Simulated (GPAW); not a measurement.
**A GW chain in GPAW: PtSe2 (1T monolayer)**

Wanted: ground state, empty states, screening and self-energy for PtSe2 (1T monolayer).

Main program and level: GPAW 26.7.0; LDA and many-body steps on it, plane waves.

**Experimental background.**

- Gap 1.9 ± 0.05 eV: quasiparticle gap from STS, domains aligned with graphene; scanning tunneling spectroscopy; 8.5 K; monolayer (MBE-grown monolayer on epitaxial bilayer graphene, twist angle near 0 deg) on bilayer graphene on SiC(0001) (“Angular dependence of the interlayer coupling at the interface between two dimensional materials 1T-PtSe2 and graphene”, 2023, arxiv:2311.08165).

- Gap 2 ± 0.1 eV: quasiparticle gap of the first layer from STS; scanning tunnelling spectroscopy; 77 K; monolayer (MBE-grown first layer on HOPG) on HOPG (“Precise Layer-Dependent Electronic Structure of MBE-Grown PtSe2”, 2021, arxiv:2105.03334).

- Gap 1.95 ± 0.05 eV: quasiparticle gap of 1 ML from STS, average over islands; scanning tunnelling spectroscopy; monolayer (MBE-grown monolayer islands on bilayer graphene) on bilayer graphene on SiC(0001) (“Atomic-layer controlled THz Spintronic emission from Epitaxially grown Two dimensional PtSe2/ferromagnet heterostructures”, 2023, arxiv:2305.06895).

Most raw output is cut from this account.

### 1. The starting structure

The cell holds 3 atoms: 1 Pt and 2 Se. Its edges and angles: a = 3.853 Å, b = 3.853 Å, c = 14.100 Å, α = 90.0°, β = 90.0°, γ = 120.0°. Vacuum lies along c.

The start is a generated structure, not a measured one. Spin-orbit coupling is left out unless a step names it.

### 2. Relaxation

This step: GPAW 26.7.0; DFT, LDA, plane waves, PAW.

Gaps follow bond lengths, so the structure is brought to rest first.

File run.py:

```python
import json
import numpy as np
from gpaw.mpi import world
from ase import Atoms
from ase.constraints import FixSymmetry
from ase.filters import FrechetCellFilter
from ase.optimize import BFGS
from gpaw import GPAW, PW, FermiDirac

atoms = Atoms(['Pt', 'Se', 'Se'],
    cell=[[3.8527425800, 0.0000000000, 0.0000000000],
      [-1.9263712900, 3.3365729485, 0.0000000000],
      [0.0000000000, 0.0000000000, 14.1000000000]],
    scaled_positions=[[0.0000000000, 0.0000000000, 0.5000000000],
      [0.3333333333, 0.6666666667, 0.6110294910],
      [0.6666666667, 0.3333333333, 0.3889705090]],
    pbc=(True, True, False))
atoms.set_constraint(FixSymmetry(atoms))
atoms.calc = GPAW(mode=PW(550),
    xc='LDA',
    kpts={'size': (9, 9, 1), 'gamma': True},
    occupations=FermiDirac(0.02),
    convergence={'density': 1e-5},
    txt='relax.txt')
steps = []
opt = BFGS(FrechetCellFilter(atoms, mask=[1, 1, 0, 0, 0, 1]), logfile='bfgs.log')
opt.attach(lambda: steps.append([atoms.get_potential_energy(), atoms.cell[:], atoms.positions.copy(), atoms.get_forces()]))
converged = opt.run(fmax=0.03, steps=50)
res = {'converged': bool(converged), 'steps': steps, 'cell': atoms.cell[:], 'frac': atoms.get_scaled_positions()}

if world.rank == 0:
    with open('result.json', 'w') as f:
        json.dump(res, f, default=lambda x: x.tolist())
```

Command:

```
> mpirun -n 16 gpaw python run.py
```

Wall time 26 s (16 MPI ranks of Arm Neoverse V2, shared host); peak memory 3.3 GiB.

Step by step:

```
step  energy less that of the first step (eV)  largest force (eV/Å)
   1                                   0.0000                3.0257
   2                                  -0.4593                2.7008
   3                                  -1.4116                0.3151
   4                                  -1.4352                0.4252
   5                                  -1.4418                0.2268
   6                                  -1.4457                0.1222
   7                                  -1.4543                0.0464
   8                                  -1.4601                0.0918
   9                                  -1.4619                0.0402
  10                                  -1.4620                0.0064
```

The atoms that moved most (Å):

```
atom     dx     dy      dz  length
 Se2  0.000  0.000  -0.274   0.274
 Se3  0.000  0.000   0.274   0.274
```

Final coordinates:

```cif
data_structure
_symmetry_space_group_name_H-M 'P 1'
_symmetry_Int_Tables_number 1
_cell_length_a 3.6686
_cell_length_b 3.6686
_cell_length_c 14.1000
_cell_angle_alpha 90.000
_cell_angle_beta 90.000
_cell_angle_gamma 120.000
_cell_volume 164.34
loop_
_atom_site_label
_atom_site_type_symbol
_atom_site_fract_x
_atom_site_fract_y
_atom_site_fract_z
_atom_site_occupancy
Pt1 Pt 0.00000 0.00000 0.50000 1
Se2 Se 0.33333 0.66667 0.59161 1
Se3 Se 0.66667 0.33333 0.40839 1
```

### 3. Ground state

The ground-state density comes first.

File run.py:

```python
import json
import numpy as np
from gpaw.mpi import world
from ase import Atoms
from gpaw import GPAW, PW, FermiDirac

atoms = Atoms(['Pt', 'Se', 'Se'],
    cell=[[3.6686125682, 0.0000000000, 0.0000000000],
      [-1.8343062841, 3.1771116807, 0.0000000000],
      [0.0000000000, 0.0000000000, 14.1000000000]],
    scaled_positions=[[0.0000000000, 0.0000000000, 0.5000000000],
      [0.3333333333, 0.6666666667, 0.5916053914],
      [0.6666666667, 0.3333333333, 0.4083946086]],
    pbc=(True, True, False))
calc = GPAW(mode=PW(450),
    xc='LDA',
    kpts={'size': (9, 9, 1), 'gamma': True},
    occupations=FermiDirac(0.001),
    nbands=-7,
    convergence={'density': 1e-6, 'bands': -3},
    maxiter=100,
    txt='gs.txt')
atoms.calc = calc
res = {'energy': atoms.get_potential_energy()}
kpts = calc.get_ibz_k_points()
res['kpts'] = kpts
res['eigenvalues'] = [calc.get_eigenvalues(kpt=k) for k in range(len(kpts))]
res['n_electrons'] = calc.get_number_of_electrons()
calc.write('gs.gpw')

if world.rank == 0:
    with open('result.json', 'w') as f:
        json.dump(res, f, default=lambda x: x.tolist())
```

Command:

```
> mpirun -n 16 gpaw python run.py
```

Wall time 4.8 s (16 MPI ranks); peak memory 2.3 GiB; 61 s of CPU time.

This step gave:

```
total energy               : -17.17 eV
gap                        : 1.346 eV
k of the valence top       : 0, 0, 0
k of the conduction bottom : 0.2222, 0, 0
least direct gap           : 1.547 eV
```

The gap is indirect, with the least direct gap 0.20 eV higher.

### 4. Bands along the symmetry lines

Levels along a band path, at the cheap level, show where the edges lie and whether the meshes to come will hold them.

File run.py:

```python
import json
import numpy as np
from gpaw.mpi import world
from gpaw import GPAW

path = [[0.000000, 0.000000, 0.000000],
    [0.062500, 0.000000, 0.000000],
    [0.125000, 0.000000, 0.000000],
    [0.187500, 0.000000, 0.000000],
    [0.250000, 0.000000, 0.000000],
    [0.312500, 0.000000, 0.000000],
    [0.375000, 0.000000, 0.000000],
    [0.437500, 0.000000, 0.000000],
    [0.500000, 0.000000, 0.000000],
    [0.479167, 0.041667, 0.000000],
    [0.458333, 0.083333, 0.000000],
    [0.437500, 0.125000, 0.000000],
    [0.416667, 0.166667, 0.000000],
    [0.395833, 0.208333, 0.000000],
    [0.375000, 0.250000, 0.000000],
    [0.354167, 0.291667, 0.000000],
    [0.333333, 0.333333, 0.000000],
    [0.291667, 0.291667, 0.000000],
    [0.250000, 0.250000, 0.000000],
    [0.208333, 0.208333, 0.000000],
    [0.166667, 0.166667, 0.000000],
    [0.125000, 0.125000, 0.000000],
    [0.083333, 0.083333, 0.000000],
    [0.041667, 0.041667, 0.000000],
    [0.000000, 0.000000, 0.000000]]
calc = GPAW('gs.gpw').fixed_density(kpts=path,
    symmetry='off',
    nbands=24,
    convergence={'bands': 20},
    txt='bands.txt')
res = {}
kpts = calc.get_ibz_k_points()
res['kpts'] = kpts
res['eigenvalues'] = [calc.get_eigenvalues(kpt=k) for k in range(len(kpts))]
res['n_electrons'] = calc.get_number_of_electrons()

if world.rank == 0:
    with open('result.json', 'w') as f:
        json.dump(res, f, default=lambda x: x.tolist())
```

Command:

```
> mpirun -n 16 gpaw python run.py
```

Elapsed: 6 s, on 16 MPI ranks; peak memory 2.8 GiB; 79 s of CPU time.

This step gave:

```yaml
gap: 1.364 eV
k_of_the_valence_top: 0.0417, 0.0417, 0
k_of_the_conduction_bottom: 0.25, 0, 0
least_direct_gap: 1.615 eV
```

The gap is 1.364 eV, +0.018 eV from the run before at this level.

Electronic bands along the path, in eV, zero at the top of the highest filled band:

```
  point  band 11  band 12  band 13  band 14  band 15  band 16  band 17  band 18
      Γ    -1.27    -0.72     0.00     0.00     3.12     3.12     4.57     5.30
halfway    -2.33    -0.63    -0.38    -0.27     1.36     2.67     5.54     6.07
      M    -2.44    -2.05    -1.94    -1.50     2.50     2.84     4.72     6.07
halfway    -2.52    -2.45    -1.28    -1.03     1.96     2.31     5.57     7.25
      K    -2.70    -2.41    -1.02    -1.02     1.80     1.80     6.25     8.18
halfway    -2.37    -0.93    -0.74    -0.06     1.75     1.88     6.29     6.49
      Γ    -1.27    -0.72     0.00     0.00     3.12     3.12     4.57     5.30
```

### 5. Empty states on the mesh, 9×9×1 mesh, 383 bands

The sums over transitions need many empty states on a uniform mesh; this step solves for them.

File run.py:

```python
import json
import numpy as np
from gpaw.mpi import world
from gpaw import GPAW

calc = GPAW('gs.gpw').fixed_density(kpts={'size': (9, 9, 1), 'gamma': True},
    parallel={'domain': 1, 'band': 1},
    txt='nscf.txt')
calc.diagonalize_full_hamiltonian(nbands=383)
calc.write('full.gpw', mode='all')
res = {}
kpts = calc.get_ibz_k_points()
res['kpts'] = kpts
res['eigenvalues'] = [calc.get_eigenvalues(kpt=k) for k in range(len(kpts))]
res['n_electrons'] = calc.get_number_of_electrons()

if world.rank == 0:
    with open('result.json', 'w') as f:
        json.dump(res, f, default=lambda x: x.tolist())
```

Command:

```
> mpirun -n 12 gpaw python run.py
```

Elapsed: 56 s, on 12 MPI ranks; peak memory 12 GiB.

Numbers from this step:

- gap: 1.346 eV
- k of the valence top: 0, 0, 0
- k of the conduction bottom: 0.2222, 0, 0
- least direct gap: 1.547 eV
- k points computed: 12
- lowest point of the top converged band, above the valence top: 97.5125 eV

On this mesh the gap is 1.346 eV.

### 6. Screening and self-energy, 9×9×1 mesh, 173 bands, screening to 60 eV

G0W0 replaces the xc potential by the self-energy, built once from these orbitals. Only a window of levels is corrected, while the sums run over the empty bands that the input names.

This step: G0W0 on LDA, plane waves, PAW.

File run.py:

```python
import json
import numpy as np
from gpaw.mpi import world
from gpaw.response.g0w0 import G0W0

gw = G0W0('full.gpw',
    filename='gw',
    kpts=[0, 3],
    bands=(12, 16),
    ecut=60,
    nbands=173,
    truncation='2D',
    integrate_gamma='sphere',
    q0_correction=True,
    frequencies={'type': 'nonlinear', 'domega0': 0.15, 'omega2': 15.0},
    eta=0.1,
    nblocksmax=True)
gw.calculate()
res = {mode: {k: v for k, v in r.items() if k != 'sigma_eskwn'}
       for mode, r in gw.all_results.items()}

if world.rank == 0:
    with open('result.json', 'w') as f:
        json.dump(res, f, default=lambda x: x.tolist())
```

Command:

```
> mpirun -n 16 gpaw python run.py
```

Wall time 87 s (16 MPI ranks); peak memory 5.8 GiB.

Numbers from this step:

* G0W0 gap on the points computed: 2.373 eV
* least direct G0W0 gap on the computed points: 2.598 eV
* Z at the valence top: 0.7249
* Z at the conduction bottom: 0.7338
* starting gap on the mesh: 1.346 eV
* k of the valence top: 0, 0, 0
* k of the conduction bottom: 0.2222, 0, 0

The gap on the mesh goes from 1.35 eV to 2.37 eV, a correction of +1.03 eV.

Limits: finite bands, cutoff and mesh; no spin polarisation; d states lean on the start; no spin-orbit coupling. v1 is the top filled band, c1 the lowest empty one. Levels before and after the correction, in eV, zero at the valence-band top of each column:

```
           conduction bottom  valence top
Kohn-Sham               1.35         0.00
     G0W0               2.37         0.00
```

```
                    level  energy (eV)
Kohn-Sham         Γ v2-v1        0.000
Kohn-Sham         Γ c1-c2        3.128
Kohn-Sham  (0.222 0 0) v2       -0.248
Kohn-Sham  (0.222 0 0) v1       -0.201
Kohn-Sham  (0.222 0 0) c1        1.346
Kohn-Sham  (0.222 0 0) c2        2.683
     G0W0         Γ v2-v1        0.000
     G0W0         Γ c1-c2        4.340
     G0W0  (0.222 0 0) v2       -0.226
     G0W0  (0.222 0 0) v1       -0.306
     G0W0  (0.222 0 0) c1        2.373
     G0W0  (0.222 0 0) c2        3.844
```

### 7. Where the time went

Times are wall times on the hardware named with each run, good to a factor of about two.

```
                          step   time  share  memory (GiB)
                    relaxation   26 s   15 %           3.3
                  ground state  4.8 s    3 %           2.3
bands along the symmetry lines    6 s    3 %           2.8
      empty states on the mesh   56 s   31 %            12
     screening and self-energy   87 s   48 %           5.8
```

### 8. What came out

- LDA gap: 1.35 eV, indirect
- G0W0 gap on the mesh: 2.37 eV
- GW settings: 9×9×1 mesh, 173 bands, screening to 60 eV, full frequency, Hilbert transform
- known limits: not at the basis limit; no spin polarisation; d states lean on the start; no spin-orbit coupling

In words: G0W0 moves the gap on the mesh from 1.35 eV to 2.37 eV (+1.03 eV), with Z of 0.72 and 0.73 at the edges. Only 2 of the mesh's irreducible points were corrected, so a valley elsewhere could overtake. The dearest step here is «screening and self-energy». Against experiment, by G0W0@LDA: the gap of 2.37 eV lies +0.47 eV from the measured 1.9 ± 0.05 eV (electronic, 8.5 K, on bilayer graphene on SiC(0001), 2023); the gap of 2.37 eV lies +0.37 eV from the measured 2 ± 0.1 eV (electronic, 77 K, on HOPG, 2021); the gap of 2.37 eV lies +0.42 eV from the measured 1.95 ± 0.05 eV (electronic, on bilayer graphene on SiC(0001), 2023). The computed sheet is free-standing; a substrate or cover screens it further and lowers both gap and binding, while the exciton line moves little. The calculation has static nuclei and no excitons; a measured gap holds zero-point and thermal motion, which mostly lowers it. With atoms this heavy the missing spin-orbit coupling can matter too. Bands and cutoff are finite, so the gap is not at the basis limit. The miss can reach some tenths of an eV and take either sign; the mesh is an error of its own. These stock PAW sets were not made for GW; the filled d or f shell of Se lies in the frozen core, which bears on start and correction. In the G0W0 run levels were corrected at 2 k points alone, so a gap called «on the mesh» is the least over those, and an edge elsewhere would be missed. The runs have no spin polarisation. For a closed low-spin shell that is the natural state; where a d or f shell is open it is a constraint, and the gap is then not the crystal's own. With d states at the gap, one-shot GW leans hard on its start.

[Paths, hosts, dates, memory and timing lines, banners, echoed tables and standing remarks are left out of the program output.]

[Logs are printed without paths, hosts, clocks, repeated set-up lines and the standing remarks that a program may print on its own settings, such as how far it seeks lower states.]

[Runs of the session that timed out or met a known fault of the program may be left out.]

[Hosts, paths, dates, database ids (printed as entryN), source tags and the programs' standing remarks are cut or masked in the printed files.]
